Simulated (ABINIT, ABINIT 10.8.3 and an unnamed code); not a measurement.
**Excitons of PtSeS (P3m1): kernels and approximations**

Wanted: excitons and ε₂ of PtSeS (P3m1), with cost.

Program: ABINIT 10.8.3 and the unnamed code. Level of theory: LDA and many-body steps on it, plane waves. Results are calculated unless marked as measured.

### 1. Starting point

Symmetry: P3m1, No. 156, trigonal system. The conventional cell has a = 3.682 Å, b = 3.682 Å, c = 5.426 Å, α = 90.00°, β = 90.00°, γ = 120.00°. Nearest to Pt lie 3 S at 2.44 Å and 3 Se at 2.51 Å. Nearest to Se lie 3 Pt at 2.51 Å. Nearest to S lie 3 Pt at 2.44 Å. Farther neighbours and most contacts between anions are not listed.

Structure file:

```cif
data_structure
_symmetry_space_group_name_H-M 'P 1'
_symmetry_Int_Tables_number 1
_cell_length_a 3.6825
_cell_length_b 3.6825
_cell_length_c 5.4264
_cell_angle_alpha 90.000
_cell_angle_beta 90.000
_cell_angle_gamma 120.000
_cell_volume 63.73
loop_
_atom_site_label
_atom_site_type_symbol
_atom_site_fract_x
_atom_site_fract_y
_atom_site_fract_z
_atom_site_occupancy
Pt1 Pt 0.33333 0.66667 0.00807 1
Se2 Se 0.00000 0.00000 0.76167 1
S3 S 0.66667 0.33333 0.23026 1
```

The cell and positions are those that the Materials Project relaxed with its own functionals (PBE, PBE+U or r2SCAN), kept fixed. Spin-orbit coupling is left out unless a step names it.

### 2. Empty states on the mesh, 3×3×2 mesh, 59 bands

This step: ABINIT 10.8.3; DFT, LDA, plane waves, norm-conserving pseudopotentials.

The sums over transitions need many empty states on a uniform mesh; this step solves for them.

run.abi

```
acell 3*1.0 Angstrom
rprim 
  3.682483399834 -0.000000000008 0.000000000000
  -1.841241699910 3.189124173275 0.000000000000
  0.000000000000 0.000000000000 5.426380000000
ntypat 3
znucl 78 34 16
natom 3
typat 1 2 3
xred 
  0.333333333333 0.666666666667 0.008069000000
  -0.000000000000 0.000000000000 0.761670000000
  0.666666666667 0.333333333333 0.230261000000
pp_dirpath "pseudos"
pseudos "Pt.upf, Se.upf, S.upf"
ecut 48
ngkpt 3 3 2
nshiftk 1
shiftk 0 0 0
kptopt 1
chksymbreak 0
iscf -2
irdden 1
istwfk *1
nband 59
nbdbuf 4
tolwfr 1e-09
nstep 60
prtvol 0
indata_prefix "in"
outdata_prefix "out"
tmpdata_prefix "tmp"
```

Launch:

```console
OMP_NUM_THREADS=1 mpirun -n 4 abinit run.abi > log
```

Numbers of over 12 decimals in the logs are rounded to 6 here.

The log of the run:

```text
.Version 10.8.3 of ABINIT. v10.8.2 released Aug 2026.

 Symmetries : space group P3 m 1 (#156); Bravais hP (primitive hexag.)
[... echo of the input left out ...]
== DATASET  1 ==================================================================
-   mpi_nproc: 4, omp_nthreads: 1 (-1 if OMP is not activated)

--- !DatasetInfo
iteration_state: {dtset: 1, }
dimensions: {natom: 3, nkpt: 6, mband: 59, nsppol: 1, nspinor: 1, nspden: 1, mpw: 6848, }
cutoff_energies: {ecut:  48.0, pawecutdg:  -1.0, }
[...]
0.81593    1.01727    1.01727    1.03824    1.08223    1.13058    1.13058    1.15574
   1.15574    1.24284    1.24284    1.30264    1.32065    1.34351    1.34351    1.37528
   1.39111    1.39111    1.48707
 prteigrs : prtvol=0 or 1, do not print more k-points.

== END DATASET(S) ==============================================================
================================================================================

 -outvars: echo values of variables after computation  --------
            nband          59
             nkpt           6
          spgroup         156
 [... the other variables as echoed above ...]

 Calculation completed.
```

Run time: 28 s. Hardware: 4 MPI ranks of Arm Neoverse V1, shared host; peak memory 0.35 GiB.

This step gave:

```
gap                                                           : 0.3883 eV
k of the valence top                                          : 0, 0, 0
k of the conduction bottom                                    : 0.3333, 0.3333, 0
least direct gap                                              : 1.697 eV
k points computed                                             : 6
lowest point of the top converged band, above the valence top : 28.33 eV
```

On this mesh the gap is 0.388 eV.

The density comes from a self-consistent run that is not shown.

### 3. Screening, 3×3×2 mesh, 55 bands, screening to 98 eV

The RPA dielectric matrix is built and inverted for each q.

This step: RPA screening on LDA, plane waves, norm-conserving pseudopotentials.

Edit run.abi of step 2 so:

```diff
@@ -21,10 +21,11 @@
 chksymbreak 0
-iscf -2
-irdden 1
 istwfk *1
-nband 59
-nbdbuf 4
-tolwfr 1e-09
-nstep 60
-prtvol 0
+occopt 1
+irdwfk 1
+optdriver 3
+nband 55
+ecuteps 3.6
+inclvkb 2
+awtr 1
+symchi 1
 indata_prefix "in"
```

The log of the run:

```text
.Version 10.8.3 of ABINIT. v10.8.2 released Aug 2026.

 Symmetries : space group P3 m 1 (#156); Bravais hP (primitive hexag.)
[... echo of the input left out ...]
== DATASET  1 ==================================================================
-   mpi_nproc: 4, omp_nthreads: 1 (-1 if OMP is not activated)

--- !DatasetInfo
iteration_state: {dtset: 1, }
dimensions: {natom: 3, nkpt: 6, mband: 55, nsppol: 1, nspinor: 1, nspden: 1, mpw: 6848, }
cutoff_energies: {ecut:  48.0, pawecutdg:  -1.0, }
[...]
--------------------------------------------------------------------------------
[... chi0 elements left out ...]
 For q-point:  0.000010 0.000020 0.000030
  dielectric constant =  12.8174
  dielectric constant without local fields =  15.5923

  Average fulfillment of the sum rule on Im[epsilon] for q-point    1 :     28.76  [%]
[... wings left out ...]
  q-point number  2        q = ( 0.333333, 0.000000, 0.000000) [r.l.u.]
--------------------------------------------------------------------------------
[... chi0 elements left out ...]
  Average fulfillment of the sum rule on Im[epsilon] for q-point    2 :     36.35  [%]

 [... 4 further q-points ...]
```

Wall time 13 s (4 MPI ranks); peak memory 0.83 GiB; 52 s of CPU time.

This step gave:

| Property | Result |
| --- | --- |
| ε∞ with local fields, on this mesh, along the program's q direction | 12.82 |
| the same without local fields | 15.59 |
| plasma frequency | 32.23 eV |
| plane waves in the screening matrix | 135 |

Local fields lower ε∞ by 18 %. On a Γ-centred mesh this coarse the value itself is usually too large, while a short band sum pulls it down.

### 4. Self-energy, 3×3×2 mesh, 55 bands, screening to 98 eV

The self-energy is evaluated for the states that the input lists, and the levels follow from it, in one-shot runs by the linearised quasiparticle equation.

This step: G0W0 on LDA, plane waves, norm-conserving pseudopotentials.

Edit run.abi of step 3 so:

```diff
@@ -24,8 +24,17 @@
 irdwfk 1
-optdriver 3
+optdriver 4
 nband 55
+gwcalctyp 0
+ecutsigx 48
+symsigma 1
+nkptgw 2
+kptgw 
+  0.0000000000 0.0000000000 0.0000000000
+  0.3333333333 0.3333333333 0.0000000000
+bdgw 
+  22 26
+  23 26
 ecuteps 3.6
-inclvkb 2
-awtr 1
-symchi 1
+irdscr 1
+ppmodel 1
 indata_prefix "in"
```

The log of the run:

```text
.Version 10.8.3 of ABINIT. v10.8.2 released Aug 2026.

 Symmetries : space group P3 m 1 (#156); Bravais hP (primitive hexag.)
[... echo of the input left out ...]
== DATASET  1 ==================================================================
-   mpi_nproc: 4, omp_nthreads: 1 (-1 if OMP is not activated)

--- !DatasetInfo
iteration_state: {dtset: 1, }
dimensions: {natom: 3, nkpt: 6, mband: 55, nsppol: 1, nspinor: 1, nspden: 1, mpw: 6848, }
cutoff_energies: {ecut:  48.0, pawecutdg:  -1.0, }
[...]
Band     E0 <VxcDFT>   SigX SigC(E0)      Z dSigC/dE  Sig(E)    E-E0       E
[...]
25   7.135 -17.021 -13.337  -2.095   0.794  -0.259 -15.759   1.262   8.396
       26   7.438 -16.935 -13.182  -2.189   0.794  -0.260 -15.694   1.241   8.679

== END DATASET(S) ==============================================================
================================================================================

 -outvars: echo values of variables after computation  --------
           etotal      0.0000000000E+00
            nband          55
             nkpt           6
          spgroup         156
 [... the other variables as echoed above ...]

 Calculation completed.
```

The job ended after 5.2 s (4 MPI ranks; peak memory 0.21 GiB; 20 s of CPU time).

This step gave:

```
G0W0 gap on the points computed              : 1.137 eV
starting gap on the mesh                     : 0.3883 eV
k of the valence top                         : 0, 0, 0
k of the conduction bottom                   : 0.3333, 0.3333, 0
least direct G0W0 gap on the computed points : 2.430 eV
```

The gap on the mesh goes from 0.39 eV to 1.14 eV, a correction of +0.75 eV.

The gap opens by 0.749 eV; the next steps shift the empty bands rigidly by 0.749 eV.

### 5. Excitons

Light makes an electron and a hole together. The Bethe-Salpeter equation adds their screened attraction and their exchange, in a window of bands around the gap.

This step: Bethe-Salpeter equation on LDA with a scissors shift, plane waves, norm-conserving pseudopotentials.

Edit run.abi of step 4 so:

```diff
@@ -24,17 +24,17 @@
 irdwfk 1
-optdriver 4
-nband 55
-gwcalctyp 0
-ecutsigx 48
-symsigma 1
-nkptgw 2
-kptgw 
-  0.0000000000 0.0000000000 0.0000000000
-  0.3333333333 0.3333333333 0.0000000000
-bdgw 
-  22 26
-  23 26
+optdriver 99
+bs_calctype 1
+mbpt_sciss 0.749 eV
+bs_loband 19
+nband 28
+bs_exchange_term 1
+bs_coulomb_term 11
+bs_coupling 0
+bs_algorithm 1
+bs_freq_mesh 0 8 0.05 eV
+zcut 0.15 eV
 ecuteps 3.6
+ecutwfn 24
+inclvkb 2
 irdscr 1
-ppmodel 1
 indata_prefix "in"
```

The log of the run:

```text
.Version 10.8.3 of ABINIT. v10.8.2 released Aug 2026.

 Symmetries : space group P3 m 1 (#156); Bravais hP (primitive hexag.)
[... echo of the input left out ...]
== DATASET  1 ==================================================================
-   mpi_nproc: 4, omp_nthreads: 1 (-1 if OMP is not activated)

--- !DatasetInfo
iteration_state: {dtset: 1, }
dimensions: {natom: 3, nkpt: 6, mband: 28, nsppol: 1, nspinor: 1, nspden: 1, mpw: 2434, }
cutoff_energies: {ecut:  24.0, pawecutdg:  -1.0, }
electrons: {nelect:   4.80000000E+01, charge:   0.00000000E+00, occopt:   1.00000000E+00, tsmear:   1.00000000E-02, }

 Exciton: Calculation of dielectric properties by solving the Bethe-Salpeter equation
 in frequency domain and reciprocal space on a transitions basis set.
 Based on a program developed by L. Reining, V. Olevano, F. Sottile,
 S. Albrecht, and G. Onida. Incorporated in ABINIT by M. Giantomassi.

.Using double precision arithmetic ; gwpc =  8

[... cell and pseudopotentials left out ...]
--------------------------------------------------------------------------------

 ==== K-mesh for the wavefunctions ====
 Number of points in the irreducible wedge :     6
[... list of points left out ...]
 Together with  6 symmetry operations and time-reversal symmetry
 yields    18 points in the full Brillouin Zone.

 ==== Q-mesh for the screening function ====
 Number of points in the irreducible wedge :     6
[... list of points left out ...]
 Together with  6 symmetry operations and time-reversal symmetry
 yields    18 points in the full Brillouin Zone.

 vcoul_init : cutoff-mode = AUXILIARY_FUNCTION
 q-points for optical limit:   1
     1)      0.000010    0.000020    0.000030
 setmesh: FFT mesh size selected  =    20x   20x   32
          total number of points  =        12800

 ==== Fundamental parameters for the solution of the Bethe-Salpeter equation: ====
 Algorithm: Direct diagonalization.
 Dimension of the v, W matrices,  npweps  = 135
 Cutoff for the wavefunctions,    npwwfn  = 2429
 Number of k-points in the IBZ,   nkibz   = 6
 Highest empty band included,     nband   = 28
 === Spin UP ===
 Number of resonant transitions          432
 Lowest occupied state                   19
 Highest occupied state                  24
 Lowest unoccupied state                 25
 Highest unoccupied state                28
 Minimum frequency [eV]           Emin    =   0.00
 Maximum frequency [eV]           Emax    =   8.00
 Frequency step [eV]              dE      =   0.05
 Lorentzian broadening [eV]       eta     =   0.15
 RPA L0 with KS energies and KS wavefunctions
 Scissors operator energy [eV] =          0.75
 Local fields effects (v term) included
 Excitonic effects (W term) included
 Full W_GG' included
 W is read from an external SCR file
 Resonant-only calculation (Hermitian case)

 Calculating epsilon_Macro(q-->0,w), along the following directions:
 q = (  0.959159  0.000000  0.000000) [r.l.u.]
 q = (  0.000000  0.959159  0.000000) [r.l.u.]
 q = (  0.000000  0.000000  1.632034) [r.l.u.]
 q = (  1.107541 -0.553770  0.000000) [r.l.u.]
 q = ( -0.000000  0.959159  0.000000) [r.l.u.]
 q = (  0.000000  0.000000  1.632034) [r.l.u.]
 Number of electrons calculated from density =   47.7707; Expected =   48.0000
 average of density, n =  0.111082
 r_s =    1.2905
 omega_plasma =   32.1497 [eV]

. Writing resonant excitonic Hamiltonian on file out_BSR; file size=   0.00 [Gb].
 Direct diagonalization of the resonant excitonic Hamiltonian, Matrix size= 432
. Using LAPACK sequential version.
 Excitonic eigenvalues in eV up to n=   32
   2.12506   2.18907   2.35761   2.36128   2.43754   2.44000   2.45624   2.45702
   2.47794   2.48195   2.49371   2.49443   2.51535   2.57489   2.64629   2.73270
   2.94371   2.98704   2.98906   2.99695   3.00345   3.00907   3.01065   3.01644
   3.02006   3.02776   3.03024   3.03058   3.21744   3.21988   3.25542   3.25606

 First excitonic eigenvalue=    2.13 [eV]
 Last  excitonic eigenvalue=   12.54 [eV]

 GW  direct gap       2.45  0.00 [eV]
 EXC direct gap       2.13  0.00 [eV]
 EXC binding energy   0.32  0.00 [eV]

 Excitonic eigenvalues up to the GW energy gap [eV]
  1 (  2.13  0.00)
  2 (  2.19  0.00)
  3 (  2.36  0.00)
  4 (  2.36  0.00)
  5 (  2.44  0.00)
  6 (  2.44  0.00)

 Macroscopic dielectric function:
 omega [eV] <KS_RPA_nlf>  <GW_RPA_nlf>  <BSE>
   0.0000  14.1003   0.0000  11.3651   0.0000  11.6856   0.0000
   0.0500  14.1051   0.0294  11.3672   0.0127  11.6883   0.0161
   0.1000  14.1195   0.0590  11.3735   0.0255  11.6962   0.0322
   0.1500  14.1437   0.0890  11.3840   0.0384  11.7095   0.0485
   0.2000  14.1778   0.1195  11.3988   0.0513  11.7282   0.0650
   0.2500  14.2219   0.1508  11.4179   0.0645  11.7523   0.0817
   0.3000  14.2764   0.1831  11.4414   0.0778  11.7820   0.0988
   0.3500  14.3416   0.2165  11.4693   0.0914  11.8174   0.1163
   0.4000  14.4180   0.2515  11.5018   0.1053  11.8586   0.1342
   0.4500  14.5059   0.2882  11.5389   0.1196  11.9058   0.1528

 Writing KS-RPA macroscopic dielectric function without local fields to file: out_RPA_NLF_MDF
 Writing GW-RPA macroscopic dielectric function without local fields to file: out_GW_NLF_MDF
 Writing EXC Macroscopic dielectric function to file: out_EXC_MDF

== END DATASET(S) ==============================================================
================================================================================

 -outvars: echo values of variables after computation  --------
           etotal      0.0000000000E+00
            nband          28
             nkpt           6
          spgroup         156
 [... the other variables as echoed above ...]

 Calculation completed.
```

It took 7.4 s on 4 MPI ranks; peak memory 0.4 GiB; 29 s of CPU time.

Numbers from this step:

| Item | Value |
| --- | --- |
| direct gap of the transition levels | 2.446 eV |
| transitions in the window | 432 |
| first strong exciton (over a fiftieth of the strongest listed) | 2.189 eV |
| lowest state | 2.125 eV |
| binding of the lowest state below the direct gap | 0.3208 eV |
| Coulomb term of one mesh cell | 0.3048 eV |

The binding is 1.1 times the screened Coulomb term of one mesh cell (0.30 eV), so it is not shown settled.

The lowest state lies at 2.125 eV, 0.321 eV under the direct gap.

Lines within 3 meV are set at the lowest of them, and the highest group, which the list may cut short, is left out. Exciton lines, with heights relative to the strongest:

```csv
position (eV),lines merged,"oscillator strength, relative"
2.125,1,0.0
2.189,1,37
2.358,1,12
2.361,1,15
2.438,2,100
2.456,2,18
2.478,1,39
2.482,1,24
2.494,2,68
2.515,1,1.0
2.575,1,1.4
2.646,1,0.0
```

The ε₂ has structure finer than the step of the table below, so its rows give means over 0.25 eV, whole bins alone (the curve runs from 0 to 7.95 eV). Peaks (eV: height): BSE 2.450: 25.1, 3.000: 26.2, 5.500: 8.45, 6.550: 9.05; no electron-hole interaction 2.750: 24.6, 3.300: 24.3, 5.800: 10.3, 6.850: 9.53; Kohn-Sham, no shift 2.000: 24.5, 2.550: 24.2, 5.050: 10.3, 6.100: 9.52.

Mean over the three Cartesian directions of q; broadening 0.15 eV; transition window only. Limits: finite bands, cutoff and mesh; no spin polarisation; d states lean on the start; no spin-orbit coupling; coarse k mesh; exciton not shown settled in the k mesh. Table of ε₂ by photon energy; means over each step:

```csv
photon energy (eV),BSE,no electron-hole interaction,"Kohn-Sham, no shift"
0.25,0.0821,0.0647,0.152
0.50,0.173,0.135,0.330
0.75,0.284,0.217,0.575
1.00,0.433,0.321,0.977
1.25,0.660,0.465,1.83
1.50,1.05,0.685,4.59
1.75,1.91,1.07,11.9
2.00,4.65,1.91,21.5
2.25,13.1,4.67,14.9
2.50,21.7,12.0,20.5
2.75,14.9,21.6,18.6
3.00,22.9,15.0,19.3
3.25,17.0,20.6,16.6
3.50,15.6,18.6,10.6
3.75,12.3,19.3,7.60
4.00,7.46,16.6,5.36
4.25,5.23,10.6,4.42
4.50,3.90,7.61,4.55
4.75,4.07,5.37,5.60
5.00,4.97,4.43,9.33
5.25,5.56,4.57,8.23
5.50,7.56,5.62,6.75
5.75,5.81,9.35,5.45
6.00,6.31,8.23,7.95
6.25,4.94,6.76,7.60
6.50,8.05,5.46,7.38
6.75,5.90,7.97,6.04
7.00,5.20,7.59,4.61
7.25,3.73,7.39,4.23
7.50,2.77,6.03,2.43
7.75,2.60,4.61,1.60
```

### 6. Triplet (no exchange term)

Edit run.abi of step 5 so:

```diff
@@ -27,5 +27,5 @@
 mbpt_sciss 0.749 eV
-bs_loband 19
-nband 28
-bs_exchange_term 1
+bs_loband 21
+nband 26
+bs_exchange_term 0
 bs_coulomb_term 11
@@ -33,3 +33,3 @@
 bs_algorithm 1
-bs_freq_mesh 0 8 0.05 eV
+bs_freq_mesh 0 6 0.05 eV
 zcut 0.15 eV
```

The log of the run:

```text
.Version 10.8.3 of ABINIT. v10.8.2 released Aug 2026.

 Symmetries : space group P3 m 1 (#156); Bravais hP (primitive hexag.)
[... echo of the input left out ...]
== DATASET  1 ==================================================================
-   mpi_nproc: 4, omp_nthreads: 1 (-1 if OMP is not activated)

--- !DatasetInfo
iteration_state: {dtset: 1, }
dimensions: {natom: 3, nkpt: 6, mband: 26, nsppol: 1, nspinor: 1, nspden: 1, mpw: 2434, }
cutoff_energies: {ecut:  24.0, pawecutdg:  -1.0, }
electrons: {nelect:   4.80000000E+01, charge:   0.00000000E+00, occopt:   1.00000000E+00, tsmear:   1.00000000E-02, }

 Exciton: Calculation of dielectric properties by solving the Bethe-Salpeter equation
 in frequency domain and reciprocal space on a transitions basis set.
 Based on a program developed by L. Reining, V. Olevano, F. Sottile,
 S. Albrecht, and G. Onida. Incorporated in ABINIT by M. Giantomassi.

.Using double precision arithmetic ; gwpc =  8

[... cell and pseudopotentials left out ...]
--------------------------------------------------------------------------------

 ==== K-mesh for the wavefunctions ====
 Number of points in the irreducible wedge :     6
[... list of points left out ...]
 Together with  6 symmetry operations and time-reversal symmetry
 yields    18 points in the full Brillouin Zone.

 ==== Q-mesh for the screening function ====
 Number of points in the irreducible wedge :     6
[... list of points left out ...]
 Together with  6 symmetry operations and time-reversal symmetry
 yields    18 points in the full Brillouin Zone.

 vcoul_init : cutoff-mode = AUXILIARY_FUNCTION
 q-points for optical limit:   1
     1)      0.000010    0.000020    0.000030
 setmesh: FFT mesh size selected  =    20x   20x   32
          total number of points  =        12800
[...]
average of density, n =  0.111082
 r_s =    1.2905
 omega_plasma =   32.1497 [eV]

. Writing resonant excitonic Hamiltonian on file out_BSR; file size=   0.00 [Gb].
 Direct diagonalization of the resonant excitonic Hamiltonian, Matrix size= 144
. Using LAPACK sequential version.
 Excitonic eigenvalues in eV up to n=   32
   2.10213   2.12964   2.32140   2.32506   2.38072   2.38326   2.39005   2.44474
   2.44531   2.46259   2.47233   2.47362   2.48503   2.48558   2.64902   2.65350
   2.92096   2.93640   2.95311   2.96396   2.96888   2.97600   2.98373   2.99406
   3.00245   3.01356   3.01657   3.02769   3.10478   3.18662   3.19914   3.20097

 First excitonic eigenvalue=    2.10 [eV]
 Last  excitonic eigenvalue=    5.97 [eV]

 GW  direct gap       2.45  0.00 [eV]
 EXC direct gap       2.10  0.00 [eV]
 EXC binding energy   0.34  0.00 [eV]

 Excitonic eigenvalues up to the GW energy gap [eV]
  1 (  2.10  0.00)
  2 (  2.13  0.00)
  3 (  2.32  0.00)
[...]
8 (  2.44  0.00)
  9 (  2.45  0.00)

 Macroscopic dielectric function:
 omega [eV] <KS_RPA_nlf>  <GW_RPA_nlf>  <BSE>
   0.0000  11.5216   0.0000   9.0740   0.0000  10.6698   0.0000
   0.0500  11.5262   0.0283   9.0760   0.0119  10.6731   0.0203
   0.1000  11.5401   0.0567   9.0819   0.0239  10.6831   0.0406
[...]
0.4000  11.8270   0.2422   9.2023   0.0990  10.8880   0.1702
   0.4500  11.9117   0.2777   9.2372   0.1125  10.9477   0.1941

 Writing KS-RPA macroscopic dielectric function without local fields to file: out_RPA_NLF_MDF
 Writing GW-RPA macroscopic dielectric function without local fields to file: out_GW_NLF_MDF
 Writing EXC Macroscopic dielectric function to file: out_EXC_MDF

== END DATASET(S) ==============================================================
================================================================================

 -outvars: echo values of variables after computation  --------
           etotal      0.0000000000E+00
            nband          26
             nkpt           6
          spgroup         156
 [... the other variables as echoed above ...]

 Calculation completed.
```

It took 4.4 s on 4 MPI ranks; peak memory 0.4 GiB.

The lowest triplet lies at 2.102 eV; without spin-orbit coupling triplets are dark, so no spectrum is read.

(Continued in part 2 of 3.)

[Paths, hosts, dates, memory and timing lines, banners, echoed tables and standing remarks are left out of the program output.]

[Logs are printed without paths, hosts, clocks, repeated set-up lines and the standing remarks that a program may print on its own settings, such as how far it seeks lower states.]

[Runs of the session that timed out or met a known fault of the program may be left out.]

[Hosts, paths, dates, database ids (printed as entryN), source tags and the programs' standing remarks are cut or masked in the printed files.]

[G0W0 gaps are taken among the corrected bands and points alone; a level outside them can change the order at an edge.]

[Where the unnamed code stands beside ABINIT at settings called matched, ABINIT's density can come from a denser mesh and the files from another edition; pairs whose starting gaps differed by over 0.03 eV were left out, so agreement reads better than it is.]
